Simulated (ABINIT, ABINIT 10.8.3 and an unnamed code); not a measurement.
**LiBr (P6_3mc): Bethe-Salpeter spectra with ABINIT**

Aim: the absorption spectrum of LiBr (P6_3mc) with electron-hole interaction, and what each part of the kernel does.

Method: LDA and many-body steps on it, plane waves, in ABINIT 10.8.3 and the unnamed code.

Most raw output is cut from this account.

## 1. The structure

The structure is hexagonal, space group P6_3mc (No. 186). Conventional cell: a = 4.140 Å, b = 4.140 Å, c = 6.693 Å, α = 90.00°, β = 90.00°, γ = 120.00°. Li has 4 Br at 2.52 to 2.54 Å nearest. Br has 4 Li at 2.52 to 2.54 Å nearest. Farther neighbours and most contacts between anions are not listed.

The cell and positions are those that the Materials Project relaxed with its own functionals (PBE, PBE+U or r2SCAN), kept fixed. This is not the form that LiBr usually takes at ambient conditions.

## 2. Empty states on the mesh, 3×3×2 mesh, 62 bands

This step: ABINIT 10.8.3; DFT, LDA, plane waves, norm-conserving pseudopotentials.

The sums over transitions need many empty states on a uniform mesh; this step solves for them.

File run.abi:

```
acell 3*1.0 Angstrom
rprim 
  4.139870978409 -0.000000000002 0.000000000000
  -2.069935489203 3.585233435693 0.000000000000
  0.000000000000 0.000000000000 6.693291490000
ntypat 2
znucl 3 35
natom 4
typat 1 1 2 2
xred 
  0.666666666667 0.333333333333 0.876875240000
  0.333333333333 0.666666666667 0.376875240000
  0.666666666667 0.333333333333 0.498122760000
  0.333333333333 0.666666666667 0.998122760000
pp_dirpath "pseudos"
pseudos "Li.upf, Br.upf"
ecut 33
ngkpt 3 3 2
nshiftk 1
shiftk 0 0 0
kptopt 1
chksymbreak 0
iscf -2
irdden 1
istwfk *1
nband 62
nbdbuf 4
tolwfr 1e-09
nstep 60
prtvol 0
indata_prefix "in"
outdata_prefix "out"
tmpdata_prefix "tmp"
```

On the command line:

```
$ OMP_NUM_THREADS=1 mpirun -n 4 abinit run.abi > log
```

Numbers from this step:

- gap: 4.634 eV
- k of the valence top: 0, 0, 0
- k of the conduction bottom: 0, 0, 0
- least direct gap: 4.634 eV
- k points computed: 6
- lowest point of the top converged band, above the valence top: 32.31 eV

On this mesh the gap is 4.634 eV.

The density comes from a self-consistent run that is not shown.

## 3. Screening, 3×3×2 mesh, 58 bands, screening to 98 eV

The RPA dielectric matrix is built and inverted for each q.

This step: RPA screening on LDA, plane waves, norm-conserving pseudopotentials.

run.abi, as its differences from that of step 2:

```diff
@@ -22,10 +22,11 @@
 chksymbreak 0
-iscf -2
-irdden 1
 istwfk *1
-nband 62
-nbdbuf 4
-tolwfr 1e-09
-nstep 60
-prtvol 0
+occopt 1
+irdwfk 1
+optdriver 3
+nband 58
+ecuteps 3.6
+inclvkb 2
+awtr 1
+symchi 1
 indata_prefix "in"
```

Numbers from this step:

| Quantity | Value |
| --- | --- |
| ε∞ with local fields, on this mesh, along the program's q direction | 2.811 |
| the same without local fields | 3.363 |
| plasma frequency | 16.66 eV |
| plane waves in the screening matrix | 233 |

Local fields lower ε∞ by 16 %. On a Γ-centred mesh this coarse the value itself is usually too large, while a short band sum pulls it down.

## 4. Self-energy, 3×3×2 mesh, 58 bands, screening to 98 eV

The self-energy is evaluated for the states that the input lists, and the levels follow from it, in one-shot runs by the linearised quasiparticle equation.

This step: G0W0 on LDA, plane waves, norm-conserving pseudopotentials.

run.abi, as its differences from that of step 3:

```diff
@@ -25,8 +25,15 @@
 irdwfk 1
-optdriver 3
+optdriver 4
 nband 58
+gwcalctyp 0
+ecutsigx 33
+symsigma 1
+nkptgw 1
+kptgw 
+  0.0000000000 0.0000000000 0.0000000000
+bdgw 
+  8 12
 ecuteps 3.6
-inclvkb 2
-awtr 1
-symchi 1
+irdscr 1
+ppmodel 1
 indata_prefix "in"
```

This step gave:

```
G0W0 gap on the points computed              : 7.005 eV
starting gap on the mesh                     : 4.634 eV
k of the valence top                         : 0, 0, 0
k of the conduction bottom                   : 0, 0, 0
least direct G0W0 gap on the computed points : 7.005 eV
```

The gap on the mesh goes from 4.63 eV to 7.01 eV, a correction of +2.37 eV.

The gap opens by 2.371 eV; the next steps shift the empty bands rigidly by 2.371 eV.

## 5. Excitons

Light makes an electron and a hole together. The Bethe-Salpeter equation adds their screened attraction and their exchange, in a window of bands around the gap.

This step: Bethe-Salpeter equation on LDA with a scissors shift, plane waves, norm-conserving pseudopotentials.

run.abi, as its differences from that of step 4:

```diff
@@ -25,15 +25,17 @@
 irdwfk 1
-optdriver 4
-nband 58
-gwcalctyp 0
-ecutsigx 33
-symsigma 1
-nkptgw 1
-kptgw 
-  0.0000000000 0.0000000000 0.0000000000
-bdgw 
-  8 12
+optdriver 99
+bs_calctype 1
+mbpt_sciss 2.371 eV
+bs_loband 5
+nband 18
+bs_exchange_term 1
+bs_coulomb_term 11
+bs_coupling 0
+bs_algorithm 1
+bs_freq_mesh 0 13 0.1 eV
+zcut 0.15 eV
 ecuteps 3.6
+ecutwfn 16.5
+inclvkb 2
 irdscr 1
-ppmodel 1
 indata_prefix "in"
```

Numbers from this step:

```
direct gap of the transition levels                            : 7.005 eV
transitions in the window                                      : 864
first strong exciton (over a fiftieth of the strongest listed) : 5.842 eV
lowest state                                                   : 5.842 eV
binding of the lowest state below the direct gap               : 1.163 eV
Coulomb term of one mesh cell                                  : 1.198 eV
```

The binding is 0.97 times the screened Coulomb term of one mesh cell (1.20 eV), so it is not shown settled.

The lowest state lies at 5.842 eV, 1.163 eV under the direct gap.

Lines within 3 meV are set at the lowest of them, and the highest group, which the list may cut short, is left out. Lines of the exciton spectrum (strongest = 100):

```
position (eV)  lines merged  oscillator strength, relative
        5.842             1                             26
        5.859             2                             62
        6.186             2                            0.0
        7.186             2                            100
        7.207             2                            0.1
        7.391             1                             49
        7.502             3                            1.1
        7.515             2                            0.0
```

The ε₂ has structure finer than the step of the table below, so its rows give means over 0.5 eV, whole bins alone (the curve runs from 0 to 13 eV). Peaks (eV: height): BSE 5.90: 6.98, 7.20: 10.4, 9.30: 4.46, 10.40: 5.32; no electron-hole interaction 7.00: 2.51, 9.20: 9.18, 11.40: 8.28; Kohn-Sham, no shift 4.70: 2.48, 6.90: 9.21, 9.10: 8.35, 10.60: 4.35.

Mean over the three Cartesian directions of q; broadening 0.15 eV; transition window only. Limits: finite bands, cutoff and mesh; no spin-orbit coupling; coarse k mesh; exciton not shown settled in the k mesh. The ε₂ by photon energy; means over each step:

```
photon energy (eV)      BSE  no electron-hole interaction  Kohn-Sham, no shift
               0.5  0.00497                       0.00234              0.00568
               1.0   0.0102                       0.00477               0.0118
               1.5   0.0162                       0.00736               0.0188
               2.0   0.0233                        0.0102               0.0276
               2.5   0.0324                        0.0135               0.0397
               3.0   0.0448                        0.0174               0.0585
               3.5   0.0632                        0.0222               0.0954
               4.0   0.0940                        0.0284                0.219
               4.5    0.156                        0.0369                 1.39
               5.0    0.336                        0.0495                0.812
               5.5     1.86                        0.0706                0.428
               6.0     4.15                         0.117                 1.46
               6.5     1.14                         0.325                 4.34
               7.0     5.19                          1.65                 7.06
               7.5     6.08                         0.527                 4.52
               8.0     3.63                         0.510                 3.92
               8.5     2.90                          2.02                 2.57
               9.0     3.97                          5.77                 7.21
               9.5     3.11                          6.05                 4.64
              10.0     4.28                          4.54                 2.43
              10.5     4.48                          3.32                 3.19
              11.0     1.99                          3.47                 2.17
              11.5     1.65                          7.44                 1.74
              12.0     1.92                          3.68                 1.05
              12.5     1.32                          2.26                0.583
```

## 6. Triplet (no exchange term)

run.abi, as its differences from that of step 5:

```diff
@@ -29,4 +29,4 @@
 bs_loband 5
-nband 18
-bs_exchange_term 1
+nband 13
+bs_exchange_term 0
 bs_coulomb_term 11
@@ -34,3 +34,3 @@
 bs_algorithm 1
-bs_freq_mesh 0 13 0.1 eV
+bs_freq_mesh 0 11 0.1 eV
 zcut 0.15 eV
```

The lowest triplet lies at 5.807 eV; without spin-orbit coupling triplets are dark, so no spectrum is read.

## 7. Beyond Tamm-Dancoff

run.abi, as its differences from that of step 6:

```diff
@@ -30,5 +30,5 @@
 nband 13
-bs_exchange_term 0
+bs_exchange_term 1
 bs_coulomb_term 11
-bs_coupling 0
+bs_coupling 1
 bs_algorithm 1
```

Numbers from this step:

| Property | Result |
| --- | --- |
| direct gap of the transition levels | 7.005 eV |
| transitions in the window | 324 |
| lowest state | 5.85 eV |
| binding of the lowest state below the direct gap | 1.155 eV |
| Coulomb term of one mesh cell | 1.198 eV |

The binding is 0.96 times the screened Coulomb term of one mesh cell (1.20 eV), so it is not shown settled.

The lowest state lies at 5.850 eV, 1.155 eV under the direct gap.

## 8. Dielectric constant by perturbation theory

This step: unnamed code; DFT, LDA, linear response to an electric field, plane waves, PAW.

ε∞ sets how strongly the crystal screens. Perturbation theory gives it with local fields and without a sum over empty bands.

File input.yaml:

```yaml
crystal:
  lattice:
    - [4.1398709784, 0.0, 0.0]
    - [-2.0699354892, 3.5852334357, 0.0]
    - [0.0, 0.0, 6.69329149]
  atoms:
    - { symbol: Li, position: [0.6666666667, 0.3333333333, 0.87687524] }
    - { symbol: Li, position: [0.3333333333, 0.6666666667, 0.37687524] }
    - { symbol: Br, position: [0.6666666667, 0.3333333333, 0.49812276] }
    - { symbol: Br, position: [0.3333333333, 0.6666666667, 0.99812276] }
kpoints:
  mp_grid: { grid: [6, 6, 4] }
hamiltonian:
  xc: lda
scf:
  occupations: { method: fixed }
dielectric: {}
```

On the command line:

```
$ dft run input.yaml --threads 4 --pin off --max-ram 5529MiB --backend cpu --events-out ev --progress --plain --runs-dir out
```

Wall time 43 s (4 threads); peak memory 0.61 GiB.

The field response gives a mean ε∞ of 2.85, which the model screening below takes as its input.

## 9. Model screening

This step: ABINIT 10.8.3; Bethe-Salpeter equation on LDA with a scissors shift, plane waves, norm-conserving pseudopotentials.

run.abi, as its differences from that of step 7:

```diff
@@ -29,8 +29,8 @@
 bs_loband 5
-nband 13
+nband 18
 bs_exchange_term 1
-bs_coulomb_term 11
-bs_coupling 1
-bs_algorithm 1
-bs_freq_mesh 0 11 0.1 eV
+bs_coulomb_term 21
+bs_coupling 0
+bs_algorithm 2
+bs_freq_mesh 0 13 0.1 eV
 zcut 0.15 eV
@@ -39,3 +39,6 @@
 inclvkb 2
-irdscr 1
+mdf_epsinf 2.85
+irdden 1
+bs_haydock_niter 300
+bs_haydock_tol -0.02 0
 indata_prefix "in"
```

On the command line:

```
$ OMP_NUM_THREADS=1 mpirun -n 4 abinit run.abi > log
```

This step gave:

| Item | Value |
| --- | --- |
| direct gap of the transition levels | 7.005 eV |
| transitions in the window | 864 |
| Coulomb term of one mesh cell | 1.184 eV |

## 10. Empty states on the mesh, 3×3×2 mesh, 26 bands

This step: DFT, LDA, plane waves, norm-conserving pseudopotentials.

run.abi, as its differences from that of step 9:

```diff
@@ -19,26 +19,13 @@
 nshiftk 1
-shiftk 0 0 0
-kptopt 1
+shiftk 0.11 0.21 0.31
+kptopt 3
 chksymbreak 0
+iscf -2
+irdden 1
 istwfk *1
-occopt 1
-irdwfk 1
-optdriver 99
-bs_calctype 1
-mbpt_sciss 2.371 eV
-bs_loband 5
-nband 18
-bs_exchange_term 1
-bs_coulomb_term 21
-bs_coupling 0
-bs_algorithm 2
-bs_freq_mesh 0 13 0.1 eV
-zcut 0.15 eV
-ecuteps 3.6
-ecutwfn 16.5
-inclvkb 2
-mdf_epsinf 2.85
-irdden 1
-bs_haydock_niter 300
-bs_haydock_tol -0.02 0
+nband 26
+nbdbuf 4
+tolwfr 1e-09
+nstep 60
+prtvol 0
 indata_prefix "in"
```

Numbers from this step:

```yaml
gap: 5.143 eV
k_of_the_valence_top: 0.0367, 0.07, 0.155
k_of_the_conduction_bottom: 0.0367, 0.07, 0.155
least_direct_gap: 5.143 eV
k_points_computed: 18
lowest_point_of_the_top_converged_band_above_the_valence_top: 13.38 eV
```

On this mesh the gap is 5.143 eV.

## 11. Shifted k mesh (3×3×2)

This step: Bethe-Salpeter equation on LDA with a scissors shift, plane waves, norm-conserving pseudopotentials.

run.abi, as its differences from that of step 10:

```diff
@@ -22,10 +22,23 @@
 chksymbreak 0
-iscf -2
+istwfk *1
+occopt 1
+irdwfk 1
+optdriver 99
+bs_calctype 1
+mbpt_sciss 2.371 eV
+bs_loband 5
+nband 18
+bs_exchange_term 1
+bs_coulomb_term 21
+bs_coupling 0
+bs_algorithm 2
+bs_freq_mesh 0 14 0.1 eV
+zcut 0.15 eV
+ecuteps 3
+ecutwfn 16.5
+inclvkb 2
+mdf_epsinf 2.85
 irdden 1
-istwfk *1
-nband 26
-nbdbuf 4
-tolwfr 1e-09
-nstep 60
-prtvol 0
+bs_haydock_niter 300
+bs_haydock_tol -0.02 0
 indata_prefix "in"
```

This step gave:

* direct gap of the transition levels: 7.515 eV
* transitions in the window: 864
* Coulomb term of one mesh cell: 1.184 eV

## 12. Screening cutoff above the file's

run.abi, as its differences from that of step 11:

```diff
@@ -19,4 +19,4 @@
 nshiftk 1
-shiftk 0.11 0.21 0.31
-kptopt 3
+shiftk 0 0 0
+kptopt 1
 chksymbreak 0
@@ -29,16 +29,13 @@
 bs_loband 5
-nband 18
+nband 12
 bs_exchange_term 1
-bs_coulomb_term 21
+bs_coulomb_term 11
 bs_coupling 0
-bs_algorithm 2
-bs_freq_mesh 0 14 0.1 eV
+bs_algorithm 1
+bs_freq_mesh 0 10 0.1 eV
 zcut 0.15 eV
-ecuteps 3
+ecuteps 10.8
 ecutwfn 16.5
 inclvkb 2
-mdf_epsinf 2.85
-irdden 1
-bs_haydock_niter 300
-bs_haydock_tol -0.02 0
+irdscr 1
 indata_prefix "in"
```

The run ended normally, though the input holds a fault or crude settings.

The fault put into this input: screening cutoff above the file's.

## 13. The runs together

```
                       run   mesh  transitions  broadening (eV)  direct gap (eV)  lowest state (eV)  binding (eV)  mesh cell's term (eV)  tallest peak (eV)  height
                  excitons  3×3×2          864             0.15            7.005              5.842         1.163                  1.198               7.20    10.4
triplet (no exchange term)  3×3×2          324             0.15            7.005              5.807         1.198                  1.198                  -       -
       beyond Tamm-Dancoff  3×3×2          324             0.15            7.005              5.850         1.155                  1.198               7.20    8.10
           model screening  3×3×2          864             0.15            7.005                  -             -                  1.184               7.40    8.75
    shifted k mesh (3×3×2)  3×3×2          864             0.15            7.515                  -             -                  1.184              10.60    5.26
```

## 14. Summary of results

* excitons: lowest state 5.842 eV (not settled in the k mesh)
* triplet (no exchange term): lowest state 5.807 eV (not settled in the k mesh)
* beyond Tamm-Dancoff: lowest state 5.850 eV (not settled in the k mesh)
* model screening: tallest peak 7.4 eV
* shifted k mesh (3×3×2): tallest peak 10.6 eV

In words: On the 3×3×2 mesh the lowest exciton lies at 5.842 eV, 1.163 eV below the direct gap; one cell of the mesh carries a screened Coulomb term of 1.20 eV by a cubic estimate, rough for this lattice, so this binding is not shown settled. Triplet (no exchange term), against «excitons (3×3×2)»: the lowest state moves by −0.035 eV (keys changed: nband, bs_exchange_term and bs_freq_mesh). Triplets are dark. Beyond Tamm-Dancoff, against «excitons (3×3×2)»: the lowest state moves by +0.008 eV (keys changed: nband, bs_coupling and bs_freq_mesh). Model screening, against «excitons (3×3×2)»: the tallest peak goes from 7.20 eV to 7.40 eV (keys changed: bs_coulomb_term, bs_algorithm, irdscr, mdf_epsinf, irdden, bs_haydock_niter and bs_haydock_tol). Shifted k mesh (3×3×2), against «model screening (3×3×2)»: the tallest peak goes from 7.40 eV to 10.60 eV (keys changed: shiftk, kptopt, bs_freq_mesh and ecuteps). For «beyond Tamm-Dancoff» the program prints the energy to 0.01 eV alone, so further digits and smaller shifts mean nothing. A rigid shift treats all transitions alike. In the G0W0 table the openings from the upper filled bands to the empty bands at the same k run from +2.37 to +2.63 eV (median +2.50), where the shift is +2.37 eV, so peaks stand off by such differences. Lines within a few meV of each other can be one level split by numerical noise, or distinct levels. Screening is static and electronic alone, and only transitions inside the band window count. The 3×3×2 mesh is coarse for this cell, which bears on the long-range parts of exchange and screening. The many-body steps are scalar-relativistic: spin-orbit coupling is not in them.

[Paths, hosts, dates, memory and timing lines, banners, echoed tables and standing remarks are left out of the program output.]

[Logs are printed without paths, hosts, clocks, repeated set-up lines and the standing remarks that a program may print on its own settings, such as how far it seeks lower states.]

[Runs of the session that timed out or met a known fault of the program may be left out.]

[Hosts, paths, dates, database ids (printed as entryN), source tags and the programs' standing remarks are cut or masked in the printed files.]

[G0W0 gaps are taken among the corrected bands and points alone; a level outside them can change the order at an edge.]

[Where the unnamed code stands beside ABINIT at settings called matched, ABINIT's density can come from a denser mesh and the files from another edition; pairs whose starting gaps differed by over 0.03 eV were left out, so agreement reads better than it is.]
